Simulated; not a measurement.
# Li_i (7-fold void) in Li3VO4 (Pmn2_1), charge 0

How does the lattice of Li3VO4 (Pmn2_1) respond to Li_i (7-fold void) at charge 0, and which states lie at the filling edge? The model is a cell of 64 host atoms with 1 Li put in.

Method: plane-wave PAW DFT, PBEsol and r2SCAN; relaxation and single points of a defect supercell.

## (1) The starting structure

The cell holds 65 atoms: 25 Li, 8 V and 32 O. Cell: a = 9.648 Å, b = 9.648 Å, c = 9.648 Å, α = 98.7°, β = 111.7°, γ = 118.7°. It derives from Li3VO4 (space group Pmn2_1). Nearest the centre at fractional (0.656, 0.388, 0.268): Li65 at 0.00 Å, O37 at 2.05 Å, Li4 at 2.06 Å, Li15 at 2.06 Å, O47 at 2.07 Å, O51 at 2.07 Å, Li23 at 2.08 Å, V28 at 2.27 Å.

The host's dielectric constants go in as inputs: (3.25, 3.13, 3.33) for the electrons alone, (6.65, 6.29, 7.70) with the ions, from a response run on this crystal (DFPT, PBEsol) at that run's own cell.

The cell's shortest repeat is 9.6 Å.

The run is spin-polarised, with the moment locked to 1 μB.

## (2) Relaxation, PBEsol

Each atom starts 0.05 Å or so off its site in a random direction: a symmetric start keeps its symmetry, and would miss off-centre moves and Jahn–Teller distortions. Forces are taken at one point at (¼, ¼, ¼). The electron count is odd, so at least one spin is unpaired; this run locks the moment at 1 μB.

Contents of q0_M1.relax/input.yaml:

```yaml
crystal:
  lattice:
    - [-6.28601216, 5.41796067, 4.92165736]
    - [6.28601216, -5.41796067, 4.92165736]
    - [6.28601216, 5.41796067, -4.92165736]
  atoms:
    - { symbol: Li, position: [0.33914451, 0.12883353, 0.45779915] }
    - { symbol: Li, position: [0.33914451, 0.62883353, 0.95779915] }
    - { symbol: Li, position: [0.83914451, 0.12883353, 0.95779915] }
    - { symbol: Li, position: [0.83914451, 0.62883353, 0.45779915] }
    - { symbol: Li, position: [0.42103438, 0.38134536, 0.29220085] }
    - { symbol: Li, position: [0.42103438, 0.88134536, 0.79220085] }
    - { symbol: Li, position: [0.92103438, 0.38134536, 0.79220085] }
    - { symbol: Li, position: [0.92103438, 0.88134536, 0.29220085] }
    - { symbol: Li, position: [0.42103438, 0.12883353, 0.03968902] }
    - { symbol: Li, position: [0.42103438, 0.62883353, 0.53968902] }
    - { symbol: Li, position: [0.92103438, 0.12883353, 0.53968902] }
    - { symbol: Li, position: [0.92103438, 0.62883353, 0.03968902] }
    - { symbol: Li, position: [0.33914451, 0.38134536, 0.71031098] }
    - { symbol: Li, position: [0.33914451, 0.88134536, 0.21031098] }
    - { symbol: Li, position: [0.83914451, 0.38134536, 0.21031098] }
    - { symbol: Li, position: [0.83914451, 0.88134536, 0.71031098] }
    - { symbol: Li, position: [0.08861835, 0.25533765, 0.33328069] }
    - { symbol: Li, position: [0.08861835, 0.75533765, 0.83328069] }
    - { symbol: Li, position: [0.58861835, 0.25533765, 0.83328069] }
    - { symbol: Li, position: [0.58861835, 0.75533765, 0.33328069] }
    - { symbol: Li, position: [0.17205696, 0.25533765, 0.91671931] }
    - { symbol: Li, position: [0.17205696, 0.75533765, 0.41671931] }
    - { symbol: Li, position: [0.67205696, 0.25533765, 0.41671931] }
    - { symbol: Li, position: [0.67205696, 0.75533765, 0.91671931] }
    - { symbol: V, position: [0.08546854, 0.00052658, 0.08494196] }
    - { symbol: V, position: [0.08546854, 0.50052658, 0.58494196] }
    - { symbol: V, position: [0.58546854, 0.00052658, 0.58494196] }
    - { symbol: V, position: [0.58546854, 0.50052658, 0.08494196] }
    - { symbol: V, position: [0.16558462, 0.00052658, 0.66505804] }
    - { symbol: V, position: [0.16558462, 0.50052658, 0.16505804] }
    - { symbol: V, position: [0.66558462, 0.00052658, 0.16505804] }
    - { symbol: V, position: [0.66558462, 0.50052658, 0.66505804] }
    - { symbol: O, position: [0.21519257, 0.1676592, 0.27234663] }
    - { symbol: O, position: [0.21519257, 0.6676592, 0.77234663] }
    - { symbol: O, position: [0.71519257, 0.1676592, 0.77234663] }
    - { symbol: O, position: [0.71519257, 0.6676592, 0.27234663] }
    - { symbol: O, position: [0.41314872, 0.32682811, 0.08632061] }
    - { symbol: O, position: [0.41314872, 0.82682811, 0.58632061] }
    - { symbol: O, position: [0.91314872, 0.32682811, 0.58632061] }
    - { symbol: O, position: [0.91314872, 0.82682811, 0.08632061] }
    - { symbol: O, position: [0.21519257, 0.44284594, 0.54753337] }
    - { symbol: O, position: [0.21519257, 0.94284594, 0.04753337] }
    - { symbol: O, position: [0.71519257, 0.44284594, 0.04753337] }
    - { symbol: O, position: [0.71519257, 0.94284594, 0.54753337] }
    - { symbol: O, position: [0.14531257, 0.44284594, 0.97765337] }
    - { symbol: O, position: [0.14531257, 0.94284594, 0.47765337] }
    - { symbol: O, position: [0.64531257, 0.44284594, 0.47765337] }
    - { symbol: O, position: [0.64531257, 0.94284594, 0.97765337] }
    - { symbol: O, position: [0.14531257, 0.1676592, 0.70246663] }
    - { symbol: O, position: [0.14531257, 0.6676592, 0.20246663] }
    - { symbol: O, position: [0.64531257, 0.1676592, 0.20246663] }
    - { symbol: O, position: [0.64531257, 0.6676592, 0.70246663] }
    - { symbol: O, position: [0.37002561, 0.05452162, 0.81550399] }
    - { symbol: O, position: [0.37002561, 0.55452162, 0.31550399] }
    - { symbol: O, position: [0.87002561, 0.05452162, 0.31550399] }
    - { symbol: O, position: [0.87002561, 0.55452162, 0.81550399] }
    - { symbol: O, position: [0.48901763, 0.05452162, 0.43449601] }
    - { symbol: O, position: [0.48901763, 0.55452162, 0.93449601] }
    - { symbol: O, position: [0.98901763, 0.05452162, 0.93449601] }
    - { symbol: O, position: [0.98901763, 0.55452162, 0.43449601] }
    - { symbol: O, position: [0.49050749, 0.32682811, 0.66367939] }
    - { symbol: O, position: [0.49050749, 0.82682811, 0.16367939] }
    - { symbol: O, position: [0.99050749, 0.32682811, 0.16367939] }
    - { symbol: O, position: [0.99050749, 0.82682811, 0.66367939] }
    - { symbol: Li, position: [0.655866, 0.388351, 0.267515] }
  host:
    repeats: [1, 1, 1]
    atoms:
      - { symbol: Li, position: [0.33914451, 0.12883353, 0.45779915] }
      - { symbol: Li, position: [0.33914451, 0.62883353, 0.95779915] }
      # ... 62 more atoms of the perfect host
basis:
  ecutwfc: 420
  xc_grid: 2
hamiltonian:
  xc: pbesol
kpoints:
  mp_grid: { grid: [1, 1, 1], shift: [0.25, 0.25, 0.25] }
magnetization:
  spin_polarized: true
  initial_magnetization: 1
  spin_locking: { lock_magnetization: hard }
scf:
  occupations: { method: fixed }
  max_iter: 80
output:
  forces: true
  charged_corrections:
    epsilon: [3.25, 3.13, 3.33]
    static_epsilon: [6.65, 6.29, 7.7]
    defect_position: [0.655866, 0.388351, 0.267515]
relax:
  f_tol: 0.02
  max_steps: 80
  random_displacement: { amplitude: 0.05, seed: 7270 }
checkpoint:
  write: "../q0_M1.relax.run"
  compress: false
  write_wavefunctions: true
  write_every: 100000
```

On the command line:

```
dft run input.yaml --threads 4 --pin off --max-ram 7536MiB --backend cpu --events-out ev --progress --plain --runs-dir out
```

Numbers of over 12 decimals in the logs are rounded to 6 here.

Log:

```text
[... repeated set-up lines and file paths are left out, and long positions are rounded to six places ...]
Engine: dft, aarch64-unknown-linux-gnu
Pseudopotentials: kind: paw
Pseudopotential: Li, paw, valence charge 3, recommended cutoff 420 eV (normal), Li.paw
Pseudopotential: V, paw, valence charge 13, recommended cutoff 420 eV (normal), V.paw
Pseudopotential: O, paw, valence charge 6, recommended cutoff 420 eV (normal), O.paw
Functional definition: PBEsol
  exchange = pbesol_x
  correlation = pbesol_c
Crystal: 65 atoms, lattice volume = 670.475 Å³
Basis set: ecut = 420 eV, 13091 PW (Γ), exchange–correlation on 144×144×144 points (8 copies of the dense FFT grid, shifted against one another)
Bands: 251, of which v1, the nominal top of the filled ones, is band 186 counted from 1 (185 counted from 0)
Symmetry: 1 space group operations
k-points: 1
Non-local potential: Li, projectors of the file, l = 0: 3, l = 1: 2, l = 2: 1
Non-local potential: V, projectors of the file, l = 0: 3, l = 1: 2, l = 2: 3, l = 3: 1
Non-local potential: O, projectors of the file, l = 0: 2, l = 1: 2, l = 2: 1
PAW form: soft (Blöchl's): semilocal exchange-correlation on the pseudo side does not see the compensation charge
PAW frozen core: V, regenerated for the run's functional, and the local potential with it (the file was generated under x = pbe(κ = 0.804, μ = 0.219515), c = pbe(β = 0.066725))
PAW frozen core: O, regenerated for the run's functional, and the local potential with it (the file was generated under x = pbe(κ = 0.804, μ = 0.219515), c = pbe(β = 0.066725))
PAW one-centre angular grid: Li, 110 points (default); XC on 64 Gauss nodes
PAW one-centre angular grid: V, 590 points (default); XC on 64 Gauss nodes
PAW one-centre angular grid: O, 110 points (default); XC on 64 Gauss nodes
Initial density: superposition of atomic densities (chi_scale 0.1, normalization cell, long waves kept (reshape's long-wave potential 0.14 eV rms))
Starting moments: Σ|m| = 1 μB on 65 of 65 sites
Initial wavefunctions: pseudopotential atomic-orbital guess
Functional: x = pbesol(κ = 0.804, μ = 0.123457), c = pbesol(β = 0.046)
SCF iter   1: F=—  HF=-46185.355608 eV  |F-HF|=—  |Δ(HF+E_count)|=         —  Δρ=5.41e-2 (↑5.41e-2 ↓4.69e-2)  dr2=8.98e1  dr2_m=5.52e-1  M=1.000 μB ∫|m|=1.051 μB  β_m=0.30  ethr=3.10e-3  ⟨swp⟩=4.0  Hψ=1378  notcnv=0  defer=120
preconditioner: auto → Resta (q_TF=auto, 2.472 Å⁻¹)  ε∞=5.0  [insulator: Δε(μ)=0.064 eV  Ē_g=11.512 eV  n_scr=170 (ndim 8)  ℏωp=23.0 eV  f_vac=0.000  ε∞_Penn≈5.0]
spin=Collinear: Resta preconditioning applied to the charge; magnetization (m = ρ↑ − ρ↓) channel mixes plain (no charge-response kernel on spin).
SCF iter   2: F=—  HF=-46177.004178 eV  |F-HF|=—  |Δ(HF+E_count)|=    8.35e0  Δρ=3.34e-2 (↑3.34e-2 ↓2.76e-2)  dr2=2.50e1  dr2_m=7.04e-1  M=1.000 μB ∫|m|=1.068 μB  β_m=0.28  ethr=3.10e-3  ⟨swp⟩=3.0  Hψ=909  notcnv=0  defer=122
SCF iter   3: F=—  HF=-46174.916727 eV  |F-HF|=—  |Δ(HF+E_count)|=    2.09e0  Δρ=2.77e-2 (↑2.77e-2 ↓1.67e-2)  dr2=1.40e1  dr2_m=7.15e-1  M=1.000 μB ∫|m|=1.105 μB  β_m=0.38  ethr=3.10e-3  ⟨swp⟩=2.0  Hψ=812  notcnv=0  defer=116
SCF iter   4: F=—  HF=-46174.844747 eV  |F-HF|=—  |Δ(HF+E_count)|=   7.20e-2  Δρ=2.48e-2 (↑2.48e-2 ↓1.46e-2)  dr2=1.26e1  dr2_m=3.87e-1  M=1.000 μB ∫|m|=1.091 μB  β_m=0.35  ethr=3.10e-3  ⟨swp⟩=3.0  Hψ=1267  notcnv=0  defer=114
SCF iter   5: F=—  HF=-46174.209121 eV  |F-HF|=—  |Δ(HF+E_count)|=   6.36e-1  Δρ=2.44e-2 (↑2.44e-2 ↓6.59e-3)  dr2=7.59e0  dr2_m=7.92e-1  M=1.000 μB ∫|m|=1.200 μB  β_m=0.42  ethr=3.10e-3  ⟨swp⟩=2.0  Hψ=716  notcnv=0  defer=114
SCF iter   6: F=—  HF=-46174.206018 eV  |F-HF|=—  |Δ(HF+E_count)|=   3.10e-3  Δρ=2.17e-2 (↑2.17e-2 ↓7.67e-3)  dr2=6.97e0  dr2_m=5.18e-1  M=1.000 μB ∫|m|=1.218 μB  β_m=0.34  ethr=2.05e-3  ⟨swp⟩=2.0  Hψ=832  notcnv=0  defer=119
SCF iter   7: F=—  HF=-46173.946793 eV  |F-HF|=—  |Δ(HF+E_count)|=   2.59e-1  Δρ=2.23e-2 (↑2.23e-2 ↓2.65e-3)  dr2=5.66e0  dr2_m=7.49e-1  M=1.000 μB ∫|m|=1.317 μB  β_m=0.48  ethr=1.88e-3  ⟨swp⟩=2.5  Hψ=778  notcnv=0  defer=114
SCF iter   8: F=—  HF=-46173.957824 eV  |F-HF|=—  |Δ(HF+E_count)|=   1.10e-2  Δρ=1.97e-2 (↑1.97e-2 ↓3.89e-3)  dr2=5.11e0  dr2_m=5.10e-1  M=1.000 μB ∫|m|=1.240 μB  β_m=0.44  ethr=1.53e-3  ⟨swp⟩=2.0  Hψ=490  notcnv=0  defer=106
SCF iter   9: F=—  HF=-46173.908087 eV  |F-HF|=—  |Δ(HF+E_count)|=   4.97e-2  Δρ=1.83e-2 (↑1.83e-2 ↓1.40e-3)  dr2=3.85e0  dr2_m=5.12e-1  M=1.000 μB ∫|m|=1.276 μB  β_m=0.49  ethr=1.38e-3  ⟨swp⟩=1.5  Hψ=416  notcnv=0  defer=109
SCF iter  10: F=—  HF=-46173.888082 eV  |F-HF|=—  |Δ(HF+E_count)|=   2.00e-2  Δρ=1.41e-2 (↑1.41e-2 ↓2.25e-3)  dr2=2.42e0  dr2_m=2.89e-1  M=1.000 μB ∫|m|=1.239 μB  β_m=0.43  ethr=1.04e-3  ⟨swp⟩=1.5  Hψ=460  notcnv=0  defer=122
SCF iter  11: F=—  HF=-46173.856744 eV  |F-HF|=—  |Δ(HF+E_count)|=   3.13e-2  Δρ=1.09e-2 (↑1.09e-2 ↓1.38e-3)  dr2=1.36e0  dr2_m=1.82e-1  M=1.000 μB ∫|m|=1.219 μB  β_m=0.40  ethr=6.52e-4  ⟨swp⟩=2.0  Hψ=411  notcnv=0  defer=121
SCF iter  12: F=—  HF=-46173.850246 eV  |F-HF|=—  |Δ(HF+E_count)|=   6.50e-3  Δρ=9.48e-3 (↑9.48e-3 ↓8.34e-4)  dr2=1.04e0  dr2_m=1.38e-1  M=1.000 μB ∫|m|=1.206 μB  β_m=0.21  ethr=3.65e-4  ⟨swp⟩=2.0  Hψ=478  notcnv=0  defer=108
SCF iter  13: F=—  HF=-46173.852553 eV  |F-HF|=—  |Δ(HF+E_count)|=   2.31e-3  Δρ=9.73e-3 (↑9.73e-3 ↓1.18e-3)  dr2=1.02e0  dr2_m=1.42e-1  M=1.000 μB ∫|m|=1.210 μB  β_m=0.29  ethr=2.79e-4  ⟨swp⟩=2.0  Hψ=405  notcnv=0  defer=126
SCF iter  14: F=—  HF=-46173.834358 eV  |F-HF|=—  |Δ(HF+E_count)|=   1.82e-2  Δρ=3.01e-3 (↑3.01e-3 ↓5.42e-4)  dr2=6.72e-2  dr2_m=1.36e-2  M=1.000 μB ∫|m|=1.155 μB  β_m=0.32  ethr=2.75e-4  ⟨swp⟩=1.0  Hψ=402  notcnv=0  defer=113
SCF iter  15: F=—  HF=-46173.839702 eV  |F-HF|=—  |Δ(HF+E_count)|=   5.34e-3  Δρ=1.38e-2 (↑1.38e-2 ↓4.04e-4)  dr2=2.16e0  dr2_m=2.88e-1  M=1.000 μB ∫|m|=1.247 μB  β_m=0.32  ethr=1.81e-5  ⟨swp⟩=2.0  Hψ=538  notcnv=0  defer=127
SCF iter  16: F=—  HF=-46173.856825 eV  |F-HF|=—  |Δ(HF+E_count)|=   1.71e-2  Δρ=7.04e-3 (↑7.04e-3 ↓8.95e-4)  dr2=6.20e-1  dr2_m=6.79e-2  M=1.000 μB ∫|m|=1.188 μB  β_m=0.26  ethr=1.81e-5  ⟨swp⟩=2.0  Hψ=725  notcnv=0  defer=126
SCF iter  17: F=—  HF=-46173.855792 eV  |F-HF|=—  |Δ(HF+E_count)|=   1.03e-3  Δρ=5.48e-3 (↑5.48e-3 ↓5.21e-4)  dr2=3.62e-1  dr2_m=4.17e-2  M=1.000 μB ∫|m|=1.184 μB  β_m=0.20  ethr=1.81e-5  ⟨swp⟩=2.0  Hψ=556  notcnv=0  defer=127
SCF iter  18: F=—  HF=-46173.848361 eV  |F-HF|=—  |Δ(HF+E_count)|=   7.43e-3  Δρ=4.06e-3 (↑4.06e-3 ↓3.16e-4)  dr2=1.91e-1  dr2_m=2.36e-2  M=1.000 μB ∫|m|=1.176 μB  β_m=0.37  ethr=1.81e-5  ⟨swp⟩=2.0  Hψ=405  notcnv=0  defer=127
[...]
SCF iter  18: F=—  HF=-46175.924899 eV  |F-HF|=—  |Δ(HF+E_count)|=   7.54e-8  Δρ=2.13e-5 (↑2.13e-5 ↓4.22e-6)  dr2=4.33e-6  dr2_m=7.43e-7  M=1.000 μB ∫|m|=1.152 μB  β_m=0.26  ethr=2.24e-10  ⟨swp⟩=1.5  Hψ=448  notcnv=0  defer=100
SCF iter  19: F=—  HF=-46175.924899 eV  |F-HF|=—  |Δ(HF+E_count)|=   5.70e-8  Δρ=1.12e-5 (↑1.12e-5 ↓2.82e-6)  dr2=1.58e-6  dr2_m=1.69e-7  M=1.000 μB ∫|m|=1.152 μB  β_m=0.21  ethr=2.24e-10  ⟨swp⟩=2.0  Hψ=622  notcnv=0  defer=100
SCF iter  20: F=—  HF=-46175.924899 eV  |F-HF|=—  |Δ(HF+E_count)|=   7.97e-9  Δρ=9.75e-6 (↑9.75e-6 ↓1.67e-6)  dr2=1.07e-6  dr2_m=1.42e-7  M=1.000 μB ∫|m|=1.152 μB  β_m=0.21  ethr=2.24e-10  ⟨swp⟩=1.0  Hψ=402  notcnv=0  defer=100
iter 21 did not close the SCF: its close was put off for a magnetic moment that had not settled (scf_convergence_deferred on its scf_iter line)
SCF iter  21: F=-46175.924899 eV  HF=-46175.924899 eV  |F-HF|=2.99e-8  |Δ(HF+E_count)|=  2.91e-11  Δρ=2.28e-6 (↑2.28e-6 ↓7.88e-7)  dr2=4.30e-8  dr2_m=9.70e-9  M=1.000 μB ∫|m|=1.152 μB  β_m=0.26  ethr=2.70e-11  ⟨swp⟩=2.0  Hψ=1263  notcnv=0
iter 22 did not close the SCF: its close was put off for a magnetic moment that had not settled (scf_convergence_deferred on its scf_iter line)
SCF iter  22: F=-46175.924899 eV  HF=-46175.924899 eV  |F-HF|=3.92e-9  |Δ(HF+E_count)|=   2.11e-9  Δρ=9.65e-7 (↑9.65e-7 ↓5.17e-7)  dr2=7.23e-9  dr2_m=1.64e-9  M=1.000 μB ∫|m|=1.152 μB  β_m=0.33  ethr=1.16e-11  ⟨swp⟩=1.0  Hψ=913  notcnv=0
iter 23 did not close the SCF: its close was put off for a magnetic moment that had not settled (scf_convergence_deferred on its scf_iter line)
SCF iter  23: F=-46175.924899 eV  HF=-46175.924899 eV  |F-HF|=2.21e-8  |Δ(HF+E_count)|=  6.84e-10  Δρ=1.51e-6 (↑1.51e-6 ↓3.97e-7)  dr2=2.59e-8  dr2_m=3.74e-9  M=1.000 μB ∫|m|=1.152 μB  β_m=0.32  ethr=1.95e-12  ⟨swp⟩=1.0  Hψ=1153  notcnv=0  recentre
iter 24 did not close the SCF: its close was put off for a magnetic moment that had not settled (scf_convergence_deferred on its scf_iter line)
SCF iter  24: F=-46175.924899 eV  HF=-46175.924899 eV  |F-HF|=1.75e-8  |Δ(HF+E_count)|=    0.00e0  Δρ=1.41e-6 (↑1.41e-6 ↓2.72e-7)  dr2=2.05e-8  dr2_m=2.82e-9  M=1.000 μB ∫|m|=1.152 μB  β_m=0.29  ethr=1.95e-12  ⟨swp⟩=1.0  Hψ=1202  notcnv=0
iter 25 did not close the SCF: its close was put off for a magnetic moment that had not settled (scf_convergence_deferred on its scf_iter line)
SCF iter  25: F=-46175.924899 eV  HF=-46175.924899 eV  |F-HF|=1.10e-8  |Δ(HF+E_count)|=  3.64e-11  Δρ=1.09e-6 (↑1.09e-6 ↓1.32e-7)  dr2=1.26e-8  dr2_m=1.91e-9  M=1.000 μB ∫|m|=1.152 μB  β_m=0.27  ethr=1.95e-12  ⟨swp⟩=1.0  Hψ=913  notcnv=0
iter 26 did not close the SCF: its close was put off for a magnetic moment that had not settled (scf_convergence_deferred on its scf_iter line)
SCF iter  26: F=-46175.924899 eV  HF=-46175.924899 eV  |F-HF|=6.63e-9  |Δ(HF+E_count)|=  1.46e-11  Δρ=8.65e-7 (↑8.65e-7 ↓6.65e-8)  dr2=7.54e-9  dr2_m=1.18e-9  M=1.000 μB ∫|m|=1.152 μB  β_m=0.36  ethr=1.95e-12  ⟨swp⟩=1.0  Hψ=912  notcnv=0
SCF iter  27: F=-46175.924899 eV  HF=-46175.924899 eV  |F-HF|=2.84e-10  |Δ(HF+E_count)|=  2.91e-11  Δρ=2.26e-7 (↑2.26e-7 ↓6.18e-8)  dr2=3.97e-10  dr2_m=8.55e-11  M=1.000 μB ∫|m|=1.152 μB  ethr=1.95e-12  ⟨swp⟩=1.0  Hψ=912  notcnv=0
SCF 6 converged in 27 iterations: F = -46175.924899 eV  dr2 = 3.97e-10
relax step   6: F+E_penalty+E_count = -46175.92489905 eV  Δ(F+E_penalty+E_count) = -1.686e-3 eV  max|allowed force component| = 1.830e-2 eV/Å  Δτ_max = 0.0362 Å  (27 SCF iters, accepted)
NSCF: frozen V_eff on 1 k-points
the band table was solved once a step of the walk had ended and its energy, with any forces and stress, was formed, with the checks that follow a solve (2101 applications of the Hamiltonian). They found nothing against the state; [...]
SCF converged after 27 iterations
Stability checked in part: among states of this total moment the steps that led to this state did not find it unstable. No probe was made; neither looks for a lower state of another moment (fixed_total_moment; see scf.lower_state_search)
Magnetization: 1.0000 μB (186.0000 up, 185.0000 down)
Absolute magnetization: 1.1583 μB (∫|ρ↑−ρ↓|, with the PAW one-centre terms)
Spin contamination: 0.0033 ħ² per cell (⟨S²⟩ above its minimum at these occupations)
Per-site moments (μB) at R_I (Å): [(0.000486084, 0.793882), (0.000168363, 0.801146), (9.173816681106566e-5, 0.791593), [... 62 left out ...]
Free energy (F): -46175.924899 eV
Harris-Foulkes:  -46175.924899 eV  (|F-HF|=2.84e-10)
Internal energy: -46175.924899 eV  (E = F + TS)
E sigma→0 (E₀):  -46175.924899 eV
Fermi energy:    7.225709 (↑ 7.225709, ↓ 3.160369) eV
--- Per-component energies (eV) ---
  E_band       = -4945.837437
  E_kinetic    = 8859.391241
  E_local      = -28953.208574  (includes V_loc(G=0)·N_el)
  E_nonlocal   = 331.298921
  E_hartree    = 11234.409844
  E_xc         = -3645.224072
  E_vxc        = -4670.661261  (∫ρ·V_xc dr)
  E_paw        = -14036.990235  (= ΣΔE_a)
  E_vpaw       = -2981.558851  (= ΣTr[D̂ρ^β])
  E_aug_tail   = 0.081427  (compensation charges beyond the density's cutoff)
  E_ewald      = -19968.010097
  E_core_change = 2.326646  (= ΣΔE_core)
  E_smearing   = -0.000000  (= −TS)
  E_closure    = 0.000000  (closes the sum)
  Σ components = -46175.924899   (vs F -46175.924899, Δ=0.00e0)
--- Forces (eV/Å), atoms counted from 1 ---
  atom   1  Li    -0.00165234    -0.00220131     0.00017731
  atom   2  Li     0.00021248     0.00111486     0.00066739
  [... 1 atom left out ...]
  atom   4  Li     0.00008557    -0.00505972    -0.00494483
  atom   5  Li    -0.00629202    -0.00343064     0.00848776
  [... 3 atoms left out ...]
  atom   9  Li     0.00750718    -0.00255446     0.00964131
  [... 5 atoms left out ...]
  atom  15  Li     0.00024743    -0.00597755    -0.00649162
  [... 7 atoms left out ...]
  atom  23  Li    -0.00198409    -0.00357515    -0.00180731
  [... 4 atoms left out ...]
  atom  28  V      0.00498745    -0.00449173    -0.00494775
  [... 8 atoms left out ...]
  atom  37  O     -0.00161561     0.00957465     0.00487955
  [... 9 atoms left out ...]
  atom  47  O      0.01829924     0.00847209    -0.00674607
  [... 3 atoms left out ...]
  atom  51  O     -0.01826709     0.00998272    -0.00610648
  [... 13 atoms left out ...]
  atom  65  Li     0.00022600     0.01281959    -0.00878118
  max |Σ_I F_I| component: 2.15e-6 eV/Å
--- Band table (eV) ---
  k-point 0 ↑: bands = ["-59.6533", "-59.6510", "-59.6456", "-59.6057", [... 243 left out ...] "13.7911", "13.9771", "13.9979", "14.0536"]
  k-point 0 ↓: bands = ["-59.6212", "-59.6192", "-59.6178", "-59.5487", [... 243 left out ...] "13.8006", "13.9904", "14.0080", "14.0685"]
--- Relaxed structure (6 steps of the walk, 6 accepted, 0 SCFs on fresh bases) ---
  F+E_penalty+E_count = -46175.92489905 eV   max|allowed force component| = 1.830e-2 eV/Å
  atoms:
    - { symbol: Li, position: [0.333729, 0.123123, 0.456136] }
    - { symbol: Li, position: [0.339612, 0.633589, 0.953277] }
    [... 1 atom left out ...]
    - { symbol: Li, position: [0.859598, 0.660073, 0.470309] }
    - { symbol: Li, position: [0.410928, 0.378306, 0.292847] }
    [... 3 atoms left out ...]
    - { symbol: Li, position: [0.410912, 0.117055, 0.031501] }
    [... 5 atoms left out ...]
    - { symbol: Li, position: [0.859656, 0.388555, 0.198224] }
    [... 7 atoms left out ...]
    - { symbol: Li, position: [0.672528, 0.235172, 0.436504] }
    [... 4 atoms left out ...]
    - { symbol: V, position: [0.588308, 0.508021, 0.079546] }
    [... 8 atoms left out ...]
    - { symbol: O, position: [0.430575, 0.330927, 0.098785] }
    [... 9 atoms left out ...]
    - { symbol: O, position: [0.647971, 0.437892, 0.467334] }
    [... 3 atoms left out ...]
    - { symbol: O, position: [0.648042, 0.179562, 0.208998] }
    [... 13 atoms left out ...]
    - { symbol: Li, position: [0.665729, 0.382687, 0.281878] }
```

Wall time 4.7 min (4 threads of Arm Neoverse V1, shared host); peak memory 2.2 GiB.

[end of part 1 of 2]

[Logs are printed without paths, hosts, clocks, repeated set-up lines and the standing remarks that a program may print on its own settings, such as how far it seeks lower states.]

[Hosts, paths, dates, database ids (printed as entryN), source tags and the programs' standing remarks are cut or masked in the printed files.]

[A defect's name tells the site on which it was built; relaxed atoms can leave that site.]

[For some hosts the program warned that the k-mesh of the response run may be too coarse for force constants and the static dielectric constant; such warnings are not shown here.]
